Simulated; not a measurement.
# Starting-point dependence of the GW gap of CdS (Greenockite), part 2 of 2

Aim: G0W0 for CdS (Greenockite) on several starting functionals, at one mesh, band count and screening cutoff.

G0W0 on several functionals, plane waves, PAW. Known limits of the many-body steps: not at the basis limit; no spin-orbit coupling; coarse k mesh.

So far. Step 3 (G0W0 on PBE): Against the run with 6×6×2 mesh, 225 empty bands, screening to 100 eV, PAW set soft_1 files on LDA, the gap moves by +0.15 eV, while the start moved by +0.28 eV. Step 4 (G0W0 on r2SCAN): Against the run with 6×6×2 mesh, 225 empty bands, screening to 100 eV, PAW set soft_1 files on PBE, the gap moves by +0.30 eV, while the start moved by +0.46 eV.

In doubt: masses and optical values from hybrid runs of this build are listed as unsure (steps 5, 6, 7), which bears on the screening that GW takes from such a start.

**5. G0W0 on HSE06**

This step: G0W0 on HSE06, plane waves, PAW; PAW set soft_1.

The input, input.yaml:

```yaml
crystal:
  lattice:
    - [4.137, 0.0, 0.0]
    - [-2.0685, 3.5827470955, 0.0]
    - [0.0, 0.0, 6.7144]
  atoms:
    - { symbol: Cd, position: [0.6666666667, 0.3333333333, 0.0] }
    - { symbol: Cd, position: [0.3333333333, 0.6666666667, 0.5] }
    - { symbol: S, position: [0.6666666667, 0.3333333333, 0.375] }
    - { symbol: S, position: [0.3333333333, 0.6666666667, 0.875] }
kpoints:
  mp_grid: { grid: [6, 6, 2] }
hamiltonian:
  xc: hse06
  pseudopotentials: { kind: paw, paw: { folder: soft_1 } }
scf:
  occupations: { method: fixed }
gw:
  n_empty_bands: 225
  ecut_chi: 100
  qp_bands: [v2, c2]
  qp_kpoints: band_edges
  screening: { model: contour_deformation }
```

Launch:

```
$ dft run input.yaml --threads 3 --pin off --max-ram 92160MiB --backend cuda --events-out ev --progress --plain --runs-dir out --devices 1 --max-vram 13GiB
```

Numbers of over 12 decimals in the logs are rounded to 6 here.

The log of the run:

```text
GPUs: using 1 of 1 available (devices: 1).
[...]
davidson cushion auto → on  (no smearing: the cushion is to keep the highest requested band from converging to the state above it; pin scf.eigensolver.cushion to override)
[...]
GPU FFT provider: cuFFT
GPU libraries: cuBLAS 13.8.2, cuFFT 12.4.0, cuSOLVER 12.3.4
Crystal: 4 atoms, lattice volume = 99.520 Å³
Basis set: ecut = 420 eV, 1943 PW (Γ)
[...]
1    27     10.1599    -8.1641    -3.6817   -12.0426  0.8180    10.3572    10.3568  root
     1    28     10.1599    -8.1641    -3.6817   -12.0426  0.8180    10.3572    10.3568  root
[...]
13    25      5.0198   -19.1237     2.2499   -16.6010  0.7797     4.7460     4.7471  root
    13    26      5.0198   -19.1237     2.2499   -16.6010  0.7797     4.7460     4.7471  root
    13    27     11.7812    -7.7759    -3.9654   -12.0129  0.8139    12.0538    12.0528  root
    13    28     11.7812    -7.7759    -3.9654   -12.0129  0.8139    12.0538    12.0528  root
[key lines of the parts left out:]
Free energy (F): -18324.523881 eV
Fermi energy:    6.221811 eV
```

It took 28 s on 1 × NVIDIA H100 80GB HBM3 (shared by 6 runs) with 3 threads of AMD EPYC 7R13 (Zen 3), shared host; peak memory 1.7 GiB.

Numbers from this step:

- bands summed: 251
- RPA ε∞ on this mesh (eigenvalues): 4.574, 4.574, 4.666
- plane waves in the screening matrix: 233
- G0W0 gap on the mesh: 2.544 eV
- k of the valence top: 0, 0, 0
- k of the conduction bottom: 0, 0, 0
- starting gap on the mesh: 2.243 eV
- least direct G0W0 gap on the computed points: 2.544 eV

Against the run with 6×6×2 mesh, 225 empty bands, screening to 100 eV, PAW set soft_1 files on r2SCAN, the gap moves by +0.28 eV, while the start moved by +0.57 eV.

**6. G0W0 on PBE0**

This step: G0W0 on PBE0, plane waves, PAW; PAW set soft_1.

Edit input.yaml of step 5 so:

```diff
@@ -13,3 +13,3 @@
 hamiltonian:
-  xc: hse06
+  xc: pbe0
   pseudopotentials: { kind: paw, paw: { folder: soft_1 } }
```

The log of the run:

```text
GPUs: using 1 of 1 available (devices: 1).
[...]
GPU FFT provider: cuFFT
GPU libraries: cuBLAS 13.8.2, cuFFT 12.4.0, cuSOLVER 12.3.4
Crystal: 4 atoms, lattice volume = 99.520 Å³
Basis set: ecut = 420 eV, 1943 PW (Γ)
Bands: 32, of which v1, the nominal top of the filled ones, is band 26 counted from 1 (25 counted from 0)
Symmetry: 12 space group operations
[...]
k-points: 14 of 72
[...]
1    27     10.4860    -8.1303    -3.5895   -11.6890  0.8313    10.4552    10.4552  root
     1    28     10.4860    -8.1303    -3.5895   -11.6890  0.8313    10.4552    10.4552  root
[...]
13    25      4.6330   -19.1281     2.1276   -16.9868  0.7957     4.6193     4.6193  root
    13    26      4.6330   -19.1281     2.1276   -16.9868  0.7957     4.6193     4.6193  root
    13    27     12.1308    -7.7419    -3.8479   -11.6249  0.8280    12.1659    12.1659  root
    13    28     12.1308    -7.7419    -3.8479   -11.6249  0.8280    12.1659    12.1659  root
[key lines of the parts left out:]
Free energy (F): -18323.606058 eV
Fermi energy:    5.860024 eV
```

Wall time 32 s (1 × NVIDIA H100 80GB HBM3 (shared by 6 runs) with 3 threads); peak memory 1.7 GiB.

This step gave:

* bands summed: 251
* RPA ε∞ on this mesh (eigenvalues): 4.147, 4.147, 4.201
* plane waves in the screening matrix: 233
* G0W0 gap on the mesh: 2.742 eV
* k of the valence top: 0, 0, 0
* k of the conduction bottom: 0, 0, 0
* starting gap on the mesh: 2.895 eV
* least direct G0W0 gap on the computed points: 2.742 eV

Against the run with 6×6×2 mesh, 225 empty bands, screening to 100 eV, PAW set soft_1 files on HSE06, the gap moves by +0.20 eV, while the start moved by +0.65 eV.

**7. G0W0 on Hartree-Fock**

This step: G0W0 on Hartree-Fock, plane waves, PAW; PAW set soft_1.

Edit input.yaml of step 6 so:

```diff
@@ -13,3 +13,3 @@
 hamiltonian:
-  xc: pbe0
+  xc: hf
   pseudopotentials: { kind: paw, paw: { folder: soft_1 } }
```

The log of the run:

```text
GPUs: using 1 of 1 available (devices: 1).
[...]
GPU FFT provider: cuFFT
GPU libraries: cuBLAS 13.8.2, cuFFT 12.4.0, cuSOLVER 12.3.4
Crystal: 4 atoms, lattice volume = 99.520 Å³
Basis set: ecut = 420 eV, 1943 PW (Γ)
Bands: 32, of which v1, the nominal top of the filled ones, is band 26 counted from 1 (25 counted from 0)
Symmetry: 12 space group operations
[...]
k-points: 14 of 72
[...]
1    27     14.3667    -6.7798    -2.8452    -6.7844  0.9000    11.5470    11.5262  root
     1    28     14.3667    -6.7798    -2.8452    -6.7844  0.9000    11.5470    11.5262  root
[...]
13    25      2.4944   -18.9358     1.5249   -18.9043  0.8794     3.9806     3.9878  root
    13    26      2.4944   -18.9358     1.5249   -18.9043  0.8794     3.9806     3.9878  root
    13    27     16.1523    -6.4380    -2.9029    -6.4694  0.8999    13.3034    13.2808  root
    13    28     16.1523    -6.4380    -2.9029    -6.4694  0.8999    13.3034    13.2808  root
[key lines of the parts left out:]
Free energy (F): -18174.245032 eV
Fermi energy:    3.922789 eV
```

The job ended after 34 s (1 × NVIDIA H100 80GB HBM3 (shared by 6 runs) with 3 threads; peak memory 1.7 GiB).

Numbers from this step:

```yaml
bands_summed: 251
rpa_eps_infinity_on_this_mesh_eigenvalues: 2.440, 2.440, 2.450
plane_waves_in_the_screening_matrix: 233
g0w0_gap_on_the_mesh: 4.419 eV
k_of_the_valence_top: 0, 0, 0
k_of_the_conduction_bottom: 0, 0, 0
starting_gap_on_the_mesh: 8.597 eV
least_direct_g0w0_gap_on_the_computed_points: 4.419 eV
```

Against the run with 6×6×2 mesh, 225 empty bands, screening to 100 eV, PAW set soft_1 files on PBE0, the gap moves by +1.68 eV, while the start moved by +5.70 eV.

**8. The starts together**

All on the 6×6×2 mesh with 225 empty bands and screening to 100 eV. Times are wall times on 1 × NVIDIA H100 80GB HBM3 (shared by 6 runs) with 3 threads of AMD EPYC 7R13 (Zen 3), shared host, good to a factor of about two.

```csv
start,starting gap (eV),shift (eV),G0W0 gap (eV),RPA ε∞ (harmonic mean),"Z (valence, conduction)",time
LDA,0.93,+0.88,1.82,9.47,"0.73, 0.77",14 s
PBE,1.22,+0.75,1.97,7.04,"0.75, 0.79",20 s
r2SCAN,1.68,+0.58,2.26,5.48,"0.77, 0.81",14 s
HSE06,2.24,+0.30,2.54,4.60,"0.79, 0.83",28 s
PBE0,2.90,−0.15,2.74,4.16,"0.80, 0.84",32 s
Hartree-Fock,8.60,−4.18,4.42,2.44,"0.88, 0.90",34 s
```

The parts of the quasiparticle energy at the two band edges (eV; QP = start + Σx + Σc − Vxc):

```csv
run,edge,start,Σx,Σc,Vxc,Z,QP
LDA,valence top,6.58,-20.76,2.16,-18.24,0.73,6.22
LDA,conduction bottom,7.52,-8.94,-3.59,-13.05,0.77,8.03
PBE,valence top,6.87,-20.83,2.22,-18.08,0.75,6.33
PBE,conduction bottom,8.08,-8.72,-3.53,-12.46,0.79,8.30
r2SCAN,valence top,6.60,-20.90,2.16,-18.33,0.77,6.19
r2SCAN,conduction bottom,8.28,-8.33,-3.52,-12.03,0.81,8.46
HSE06,valence top,6.22,-20.62,1.99,-18.44,0.79,6.04
HSE06,conduction bottom,8.46,-8.16,-3.47,-11.75,0.83,8.58
```

For a hybrid start, Vxc holds its share of exact exchange.

**9. What came out**

```json
{
  "G0W0@LDA": "1.82 eV (start 0.93 eV)",
  "G0W0@PBE": "1.97 eV (start 1.22 eV)",
  "G0W0@r2SCAN": "2.26 eV (start 1.68 eV)",
  "G0W0@HSE06": "2.54 eV (start 2.24 eV)",
  "G0W0@PBE0": "2.74 eV (start 2.90 eV)",
  "G0W0@Hartree-Fock": "4.42 eV (start 8.60 eV)",
  "known limits": "not at the basis limit; no spin-orbit coupling; coarse k mesh"
}
```

In words: The starting gaps span 7.66 eV and the G0W0 gaps 2.60 eV. Between LDA and Hartree-Fock, 2.60 eV of the 7.66 eV survives, 34 %. Hartree-Fock screens less than LDA (ε∞ 2.44 against 9.47). Of the 2.60 eV by which its G0W0 gap is higher, the correlation part gives +1.53 eV, and exchange with the one-particle terms, which follow the orbitals, +1.07 eV. On PBE0 and Hartree-Fock the correction is negative: that start lies above its own G0W0 value. The smallest correction, −0.15 eV, is on PBE0, the start nearest to reproducing itself. Bands and cutoff are finite, so the gap is not at the basis limit. The miss can reach some tenths of an eV and take either sign; the mesh is an error of its own. The 6×6×2 mesh is coarse for this cell (its supercell is 13 Å along the shortest edge). The RPA ε∞ on it, from the LDA start, is 9.47 and 9.48; such meshes misread the long-range screening, most where the gap is narrow. The program warns that the mesh is coarse for exact exchange, which bears on the hybrid start's gap. The many-body steps are scalar-relativistic: spin-orbit coupling is not in them.

[Paths, hosts, dates, memory and timing lines, banners, echoed tables and standing remarks are left out of the program output.]

[Logs are printed without paths, hosts, clocks, repeated set-up lines and the standing remarks that a program may print on its own settings, such as how far it seeks lower states.]

[Runs of the session that timed out or met a known fault of the program may be left out.]

[Cells called generated may have been cut or substituted from an entry of the Crystallography Open Database or the Materials Project.]

[Hosts, paths, dates, database ids (printed as entryN), source tags and the programs' standing remarks are cut or masked in the printed files.]
